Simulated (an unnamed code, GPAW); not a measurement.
# Optical response of a layer of PtSe2 (model structure), part 2 of 2

Aim: how much light one layer of PtSe2 (model structure) absorbs, and at which energies. The cell was made here by substitution or stacking, whether or not such a phase is known. The cell is first relaxed with the unnamed code.

GPAW 26.7.0; DFT, PBE, plane-wave PAW (GPAW data sets), scalar-relativistic, RPA, optical limit.

So far: The starting structure; Relaxation.

## (3) Ground state

First the ground state: is it a metal or has it a gap?

This step: DFT, PBE, plane-wave PAW (GPAW data sets), scalar-relativistic, ground state (GPAW 26.7.0).

The cell differs from the one that the last finished run ended in (c 28.592 → 18.601 Å).

gs.py reads:

```python
from ase import Atoms
from ase.dft.bandgap import bandgap
from gpaw import GPAW, PW, FermiDirac

atoms = Atoms(['Pt', 'Se', 'Se'],
              cell=[[3.74842602, 0.00000000, 0.00000000],
                    [-1.87421301, 3.24623216, 0.00000000],
                    [0.00000000, 0.00000000, 18.60050000]],
              scaled_positions=[[0.33333333, 0.66666667, 0.50000000],
                                [0.00000000, 1.00000000, 0.57028713],
                                [0.66666667, 0.33333333, 0.42971287]],
              pbc=[True, True, False])
atoms.calc = GPAW(mode=PW(500), xc='PBE', kpts={'size': (7, 7, 1), 'gamma': True},
                  occupations=FermiDirac(0.05), maxiter=150, txt='gs.txt')
print('energy (eV)', atoms.get_potential_energy())
print('Fermi level (eV)', atoms.calc.get_fermi_level())
print('valence electrons', atoms.calc.get_number_of_electrons())
print('gap (eV)', bandgap(atoms.calc, output=None)[0])
print('direct gap (eV)', bandgap(atoms.calc, direct=True, output=None)[0])
atoms.calc.write('gs.gpw')
```

The run is started by

```console
$ OMP_NUM_THREADS=1 python gs.py
```

Numbers of over 12 decimals in the logs are rounded to 6 here.

What it wrote:

```text
__  _  _
 | _ |_)|_||  |
 |__||  | ||/\| - 26.7.0

Versions:
  Python: 3.12.14
  ASE:    3.29.0
  Numpy:  2.5.5
  Scipy:  1.18.1
  Libxc:  7.0.0

Input parameters:
  mode=PW(ecut=500.0),
  kpts=MonkhorstPack(size=(7, 7, 1), gamma=True),
  maxiter=150,
  occupations=Occupations(name='fermi-dirac', width=0.05, fixmagmom=False),
  xc=XC(name='PBE')

Diagonalizing LCAO Hamiltonian
Converting LCAO to pw mode

         Se

            Pt

                Se

Atoms  # Å, Bohr magnetons
|   | symbol |         x |        y |         z |    initial magnetic moments |
| 0 |     Pt | -0.000000 | 2.164155 |  9.300250 | ( 0.0000,  0.0000,  0.0000) |
| 1 |     Se | -1.874213 | 3.246232 | 10.607626 | ( 0.0000,  0.0000,  0.0000) |
| 2 |     Se |  1.874213 | 1.082077 |  7.992874 | ( 0.0000,  0.0000,  0.0000) |

Unit cell  # Å
| periodic |         x |        y |         z |   lengths |     angles |
|      yes |  3.748426 | 0.000000 |  0.000000 |  3.748426 |  90.000000 |
|      yes | -1.874213 | 3.246232 |  0.000000 |  3.748426 |  90.000000 |
|       no |  0.000000 | 0.000000 | 18.600500 | 18.600500 | 120.000000 |

Number of symmetries: 2
Symmetry operations  # r_c * U_cc + t_c -> r_c
|   | kind |            matrix            |
| 0 |  E   |  1, 0, 0,  0, 1, 0,  0, 0, 1 |
| 1 |  σ   | -1, 0, 0,  1, 1, 0,  0, 0, 1 |

BZ-sampling:
  Number of BZ points: 49
  Number of IBZ points: 16

  Monkhorst-Pack size: [7, 7, 1]
  Monkhorst-Pack shift: [0, 0, 0]

K-points  # in reciprocal-cell coordinates
|     |                                coordinates |     weight |
|   0 | (  0.00000000,   0.00000000,   0.00000000) | 0.02040816 |
|   1 | (  0.00000000,   0.14285714,   0.00000000) | 0.04081633 |
|   2 | (  0.00000000,   0.28571429,   0.00000000) | 0.04081633 |
|   3 | (  0.00000000,   0.42857143,   0.00000000) | 0.04081633 |
|   4 | (  0.14285714,   0.00000000,   0.00000000) | 0.08163265 |
|   5 | (  0.14285714,   0.14285714,   0.00000000) | 0.08163265 |
|   6 | (  0.14285714,   0.28571429,   0.00000000) | 0.08163265 |
|   7 | (  0.14285714,   0.42857143,   0.00000000) | 0.04081633 |
|   8 | (  0.28571429,  -0.14285714,   0.00000000) | 0.04081633 |
|   9 | (  0.28571429,   0.00000000,   0.00000000) | 0.08163265 |
| ... |                                            |            |
|  15 | (  0.42857143,   0.42857143,   0.00000000) | 0.08163265 |

Plane wave coefficients: 5774
Cutoff: 500.0 eV

Spin-components: 1 (collinear spins)
Bands:           20
Projectors:      16
Spin-degeneracy: 2
Datatype:        complex128

Parallelization:
  kpt:    1
  domain: 1
  band:   1

Density:
  Valence electrons: 28.0
  Components: 1
  Grid points: [20 20 96]
  Charge: 0.0  # |e|

Potential:
  Grid points: [20 20 96]

species:
  Pt:
    name:    Platinum
    id:
    Z:       78.0
    valence: 16
    core:    62
    charge:  0.0  # [|e|]
    compensation charges:
      type: gauss
      rc: 0.41  # [Å]
      lmax: 2
    cutoffs:
      filter: 2.26  # [Å]
      core: 2.26  # [Å]
    projectors
    | kind |    occ | energy [eV] | rcut [Å] |
    |   6s |  1.000 |      -5.628 |    1.307 |
    |   5p |  6.000 |     -56.051 |    1.371 |
    |   6p |  0.000 |      -0.845 |    1.371 |
    |   5d |  9.000 |      -6.153 |    1.307 |
    |    s |        |      21.583 |    1.307 |
    |    d |        |      21.058 |    1.307 |

    Using partial waves for Pt as LCAO basis

  Se:
    name:    Selenium
    id:
    Z:       34.0
    valence: 6
    core:    28
    charge:  0.0  # [|e|]
    compensation charges:
      type: gauss
      rc: 0.27  # [Å]
      lmax: 2
    cutoffs:
      filter: 1.77  # [Å]
      core: 2.67  # [Å]
    projectors
    | kind |    occ | energy [eV] | rcut [Å] |
    |   4s |  2.000 |     -17.277 |    0.847 |
    |   4p |  4.000 |      -6.512 |    1.005 |
    |    s |        |       9.935 |    0.847 |
    |    p |        |      20.699 |    1.005 |
    |    d |        |       0.000 |    0.847 |

    Using partial waves for Se as LCAO basis

Reference energy: -632582.427029  # eV

eigensolver:
  PPCG
  Converge bands: occupied
  niter=2

density mixing:
  MSR1-Mixer
  Pratt-step length: 0.05
  Maximum mixing coefficient: 0.75
  Old densities: 10
  SVD Regularization: 0.005
  Good broyden scale: 1.0
  Trust region scale: 1.0
  Backstep threshold: 4.0
  History deletion threshold: 6.0
  Fourier metric: weight=20.0, sigma=0.015

occupation numbers:
  Fermi-Dirac:
    width: 0.0500  # eV

poisson solver:
  ecut: 4000.0  # eV

xc functional:
  name: PBE with 2 nearest neighbor stencil

convergence criteria:
- Maximum [total energy] change in last 3 cyles: 0.0005 eV / valence electron
- Maximum integral of absolute [dens]ity change: 0.0001 electrons / valence electron
- Maximum integral of absolute [eigenst]ate change: 4e-08 eV^2 / valence electron
maximum number of iterations: 150

SCF iterations
|iter     |      energy | eigst |  dens |
|iter:   1||  -15.520828 | +0.18 |       |
|iter:   2||  -15.165481 | -1.49 | -1.11 |
|iter:   3||  -14.610187 | -1.24 | -1.18 |
|iter:   4||  -14.586456 | -2.48 | -1.57 |
|iter:   5||  -14.572608 | -2.78 | -1.82 |
|iter:   6||  -14.572491c| -3.55 | -2.55 |
|iter:   7||  -14.572599c| -4.11 | -3.10 |
|iter:   8||  -14.572601c| -4.64 | -3.52 |
|iter:   9||  -14.572596c| -5.06 | -3.63 |
|iter:  10||  -14.572597c| -5.54 | -4.50c|
|iter:  11||  -14.572597c| -5.98 | -4.89c|
|iter:  12||  -14.572597c| -6.45 | -5.55c|
|iter:  13||  -14.572597c| -6.90 | -5.95c|
|iter:  14||  -14.572598c| -7.34 | -6.41c|
|iter:  15||  -14.572598c| -7.66c| -6.75c|

Converged in 15 steps
Energy contributions relative to reference atoms: (reference = -632582.427029)

Energy contributions:
  Kinetic:          -0.313208
  Coulomb:          -2.839103
  Zero:             -0.522417
  External:          0.000000
  Xc:              -10.897869
  Entropy:          -0.000000
  Spinorbit:         0.000000
  ----------------------------
  Free energy:     -14.572598
  Extrapolated:    -14.572598

dipole moment: (-7.143591, -11.801402, 0.000141)  # |e|*Ang

Fermi level: -1.491
Eigenvalues  # (at kpt = [0.000, 0.000, 0.000])
| band index |      eig [eV] | occ [0-2] |
|          0 |       -54.973 |     2.000 |
|        ... |               |           |
|          6 |        -7.246 |     2.000 |
|          7 |        -7.207 |     2.000 |
|          8 |        -5.037 |     2.000 |
|          9 |        -5.037 |     2.000 |
|         10 |        -3.434 |     2.000 |
|         11 |        -2.808 |     2.000 |
|         12 |        -2.256 |     2.000 |
|         13 |        -2.256 |     2.000 |
|         14 |         0.672 |     0.000 |
|         15 |         0.672 |     0.000 |
|         16 |         2.281 |     0.000 |
|         17 |         3.054 |     0.000 |
|         18 |         3.390 |     0.000 |
|         19 |         3.448 |     0.000 |

Gap: 1.507 eV
Transition (v -> c):
  (s=0, k=0, n=13, [0.00, 0.00, 0.00]) -> (s=0, k=9, n=14, [0.29, 0.00, 0.00])
Direct/indirect transitions are different
Direct gap: 1.678 eV
Transition at: (s=0, k=8, n=13, [0.29, -0.14, 0.00])
vacuum-level: 3.481  # V

--- standard output ---
energy (eV) -14.572598
Fermi level (eV) -1.491133
valence electrons 28.0
gap (eV) 1.506702
direct gap (eV) 1.678356
```

Hardware: 1 thread of Intel Xeon 6975P-C (Granite Rapids), shared host.

This step gave:

| Quantity | Value |
| --- | --- |
| energy | -14.57 eV |
| Fermi energy | -1.491 eV |
| gap on the k-mesh | 1.507 eV |
| direct gap on the mesh | 1.678 eV |
| electrons | 28 |

There is a gap, 1.51 eV on this mesh (points off the mesh can give less), so no carriers' term is needed.

## (4) Bands for the response

At the fixed density, many empty bands are solved on the mesh of the response, since the spectrum sums over them.

This step: DFT, PBE, plane-wave PAW (GPAW data sets), scalar-relativistic, bands at fixed density (GPAW 26.7.0).

nscf.py reads:

```python
from ase.dft.bandgap import bandgap
from gpaw import GPAW, FermiDirac

calc = GPAW('gs.gpw').fixed_density(kpts={'size': (18, 18, 1), 'gamma': True}, nbands=33, convergence={'bands': 27},
                                    occupations=FermiDirac(0.001), txt='nscf.txt')
print('gap (eV)', bandgap(calc, output=None)[0])
print('direct gap (eV)', bandgap(calc, direct=True, output=None)[0])
calc.write('full.gpw', mode='all')
```

The run is started by

```console
$ OMP_NUM_THREADS=1 python nscf.py
```

What it wrote:

```text
Diagonalizing LCAO Hamiltonian
Converting LCAO to pw mode
convergence criteria:
- Maximum integral of absolute [eigenst]ate change: 4e-08 eV^2 / valence electron
maximum number of iterations: 150

SCF iterations
|iter     |      energy | eigst |  dens |
|iter:   1||             | +2.50 |       |
|iter:   2||             | +0.99 |       |
|iter:   3||             | -0.34 |       |
|iter:   4||             | -1.90 |       |
|iter:   5||             | -3.27 |       |
|iter:   6||             | -4.44 |       |
|iter:   7||             | -5.56 |       |
|iter:   8||             | -6.56 |       |
|iter:   9||             | -7.34 |       |
|iter:  10||             | -7.79c|       |
SCF steps: 10
  __  _  _
 | _ |_)|_||  |
 |__||  | ||/\| - 26.7.0

Versions:
  Python: 3.12.14
  ASE:    3.29.0
  Numpy:  2.5.5
  Scipy:  1.18.1
  Libxc:  7.0.0

Input parameters:
  mode=PW(ecut=500.0),
  convergence={'bands': 27},
  gpts=array([20, 20, 96]),
  kpts=MonkhorstPack(size=(18, 18, 1), gamma=True),
  maxiter=150,
  nbands=33,
  occupations=Occupations(name='fermi-dirac', width=0.001, fixmagmom=False),
  parallel={},
  xc=XC(name='PBE')

--- standard output ---
gap (eV) 1.360486
direct gap (eV) 1.484248
```

Numbers from this step:

| Item | Value |
| --- | --- |
| gap on the k-mesh | 1.360 eV |
| direct gap on the mesh | 1.484 eV |

## (5) Dielectric function, RPA

Transitions between filled and empty bands, summed over the zone, give the optical response, so mesh, band count and broadening shape it.

The induced potential is part of this response.

This step: DFT, PBE, plane-wave PAW (GPAW data sets), scalar-relativistic, RPA, optical limit (GPAW 26.7.0).

df.py reads:

```python
from gpaw.response.df import DielectricFunction

df = DielectricFunction('full.gpw', frequencies={'type': 'nonlinear', 'domega0': 0.03, 'omega2': 8},
                        ecut=30,
                        eta=0.15,
                        nbands=27,
                        truncation='2D',
                        txt='df.txt')
for direction in ['x', 'z']:
    df.get_polarizability(xc='RPA', direction=direction, filename=f'df_{direction}.csv')
```

The run is started by

```console
$ OMP_NUM_THREADS=1 python df.py
```

What it wrote:

```text
Using integrator: PointIntegrator
NonLinearFrequencyDescriptor(from 0.000 to 65.392 eV, 498 points)
Nonperiodic BCs:  [False False  True]
Using integrator: PointIntegrator
NonLinearFrequencyDescriptor(from 0.000 to 65.392 eV, 498 points)
Nonperiodic BCs:  [False False  True]

Calculating chi0 body with:
    Ground state adapter containing:
    Number of spins: 1
    Number of kpoints: 324
    Number of irreducible kpoints: 91
    Number of completely occupied states: 14
    Number of partially occupied states: 14

    Linear response parametrization:
    q_c: [0.0, 0.0, 0.0]
    Number of frequency points: 498
    Planewave cutoff: 30.0
    Number of bands: 27
    Number of planewaves: 95
    Broadening (eta): 0.15

Integrating chi0 body.

Symmetries of q_c:
    Direct symmetries (Uq -> q): 2
    Indirect symmetries (TUq -> q): 2
In total 4 allowed symmetries.

91 groups of equivalent kpoints. 71.913580% reduction.

Integral kind: spectral function

Calculating chi0 optical extensions with:
    Ground state adapter containing:
    Number of spins: 1
    Number of kpoints: 324
    Number of irreducible kpoints: 91
    Number of completely occupied states: 14
    Number of partially occupied states: 14

    Linear response parametrization:
    Number of frequency points: 498
    Planewave cutoff: 30.0
    Number of bands: 27
    Number of planewaves: 95
    Broadening (eta): 0.15
Integrating chi0 head and wings.

Symmetries of q_c:
    Direct symmetries (Uq -> q): 2
    Indirect symmetries (TUq -> q): 2
In total 4 allowed symmetries.

91 groups of equivalent kpoints. 71.913580% reduction.

Integral kind: spectral function wings
```

Numbers from this step:

```
static polarisability along x : 7.154 Å
strongest absorbance peak     : 2.014 eV
peak absorbance               : 12.01 %
```

Values under the direct gap are tails of Lorentzian lines. Absorbance of the free sheet, E ∥ x against photon energy; read off at these points:

photon energy (eV), absorbance of the free sheet, E ∥ x (%) and a bar:
```
     0.00        0.0 
     0.10        0.0 
     0.20        0.0 
     0.30        0.0 
     0.40        0.0 
     0.50        0.1 
     0.60        0.1 
     0.70        0.2 
     0.80        0.3 #
     0.90        0.4 #
     1.00        0.5 #
     1.10        0.8 ##
     1.20        1.2 ###
     1.30        1.9 #####
     1.40        3.4 ########
     1.50        5.7 ##############
     1.60        8.3 #####################
     1.70       10.5 ##########################
     1.80       11.9 ##############################
     1.90       11.8 #############################
     2.00       12.0 ##############################
     2.02       12.0 ##############################
     2.10       11.4 #############################
     2.20        9.9 #########################
     2.30        9.1 #######################
     2.40        9.3 #######################
     2.50        9.9 #########################
     2.60       10.4 ##########################
     2.70       10.8 ###########################
     2.80       11.4 ############################
     2.82       11.4 ############################
     2.90       10.9 ###########################
     3.00       10.1 #########################
     3.10        9.8 #########################
     3.20        9.3 #######################
     3.30        8.8 ######################
     3.40        9.3 #######################
     3.50        9.8 #########################
     3.55        9.9 #########################
     3.60        9.8 ########################
     3.70        9.4 ########################
     3.80        9.3 #######################
     3.90        8.5 #####################
     4.00        7.6 ###################
     4.10        7.2 ##################
     4.20        6.8 #################
     4.30        6.3 ################
     4.40        6.1 ###############
     4.50        6.2 ################
     4.60        6.4 ################
     4.70        6.3 ################
     4.80        6.2 ###############
     4.90        6.4 ################
     5.00        6.5 ################
     5.10        6.5 ################
     5.20        6.3 ################
     5.30        6.0 ###############
     5.40        5.8 ##############
     5.50        6.2 ################
```

Values under the direct gap are tails of Lorentzian lines. Table of Im polarisability per area by photon energy; read off at these points:

```
photon energy (eV)  E ∥ x (Å)  E ∥ z (Å)
              0.00          0          0
              0.20     0.0848     3.5e-4
              0.40      0.182     7.3e-4
              0.60      0.308    0.00115
              0.80      0.498    0.00167
              1.00      0.832    0.00236
              1.20       1.58    0.00343
              1.40       3.91    0.00549
              1.60       8.94     0.0103
              1.80       11.8     0.0209
              2.00       10.7     0.0343
              2.20       7.87     0.0407
              2.40       6.74     0.0513
              2.55       7.02     0.0559
              2.60       7.00     0.0539
              2.80       7.22     0.0443
              3.00       5.91     0.0370
              3.20       5.07     0.0354
              3.40       4.72     0.0408
              3.60       4.75     0.0551
              3.76       4.33     0.0627
              3.80       4.24     0.0627
              4.00       3.24     0.0574
              4.20       2.74     0.0548
              4.40       2.31     0.0375
              4.60       2.32     0.0236
              4.80       2.15     0.0209
              5.00       2.19     0.0314
              5.20       2.03     0.0580
              5.40       1.79     0.0836
```

Table of Re polarisability per area by photon energy:

```
photon energy (eV)  E ∥ x (Å)  E ∥ z (Å)
               0.0       7.15      0.372
               0.2       7.21      0.372
               0.4       7.38      0.373
               0.6       7.69      0.374
               0.8       8.19      0.376
               1.0       9.00      0.378
               1.2       10.3      0.382
               1.4       12.3      0.387
               1.6       11.6      0.394
               1.8       6.78      0.399
               2.0       3.23      0.400
               2.2      0.909      0.393
               2.4       1.83      0.388
               2.6       1.50      0.372
               2.8      0.475      0.366
               3.0     -0.480      0.371
               3.2     -0.658      0.377
               3.4     -0.148      0.388
               3.6     -0.780      0.388
               3.8      -1.18      0.375
               4.0      -1.28      0.369
               4.2      -1.03      0.360
               4.4     -0.591      0.358
               4.6     -0.311      0.374
               4.8     -0.121      0.396
               5.0     0.0396      0.421
               5.2      0.101      0.434
               5.4      0.566      0.432
```

## (6) Outcome

```yaml
static_polarisability_along_x: 7.15 Å
strongest_absorbance_peak: 2.01 eV
peak_absorbance: 12.0 %
```

**Reading.** At this level (PBE, RPA) the PtSe2 sheet has a static in-plane polarisability of 7.15 Å and absorbs 9.4 % of green light at normal incidence. In the base run the highest peak of the absorbance is 12.0 % of normally incident light, at 2.01 eV (E ∥ x, up to 6 eV). On the mesh the gap is 1.36 eV and the least direct gap 1.48 eV, so on this mesh the band edges lie at different points. Excitons and phonon-assisted transitions are missing; PBE gaps are as a rule too small, which pulls the onset down and the polarisability up. Spin-orbit coupling is left out although heavy atoms are present. The sum runs over mesh points, so small or evenly spaced maxima can still be ripples of the mesh. The curves end at 6 eV, about where the summed bands run out. GPAW gives the polarisability directly, with the Coulomb interaction cut off across the sheet. In this version of GPAW the matrix elements of the optical limit are incomplete, which can lower ε − 1 by up to a tenth where first-row anions or d states rule, and shift it by more in d metals.

[Machine, clock and banner lines and Python warnings are left out of the logs.]

[Logs are printed without paths, hosts, clocks, repeated set-up lines and the standing remarks that a program may print on its own settings, such as how far it seeks lower states.]

[Hosts, paths, dates, database ids (printed as entryN), source tags and the programs' standing remarks are cut or masked in the printed files.]
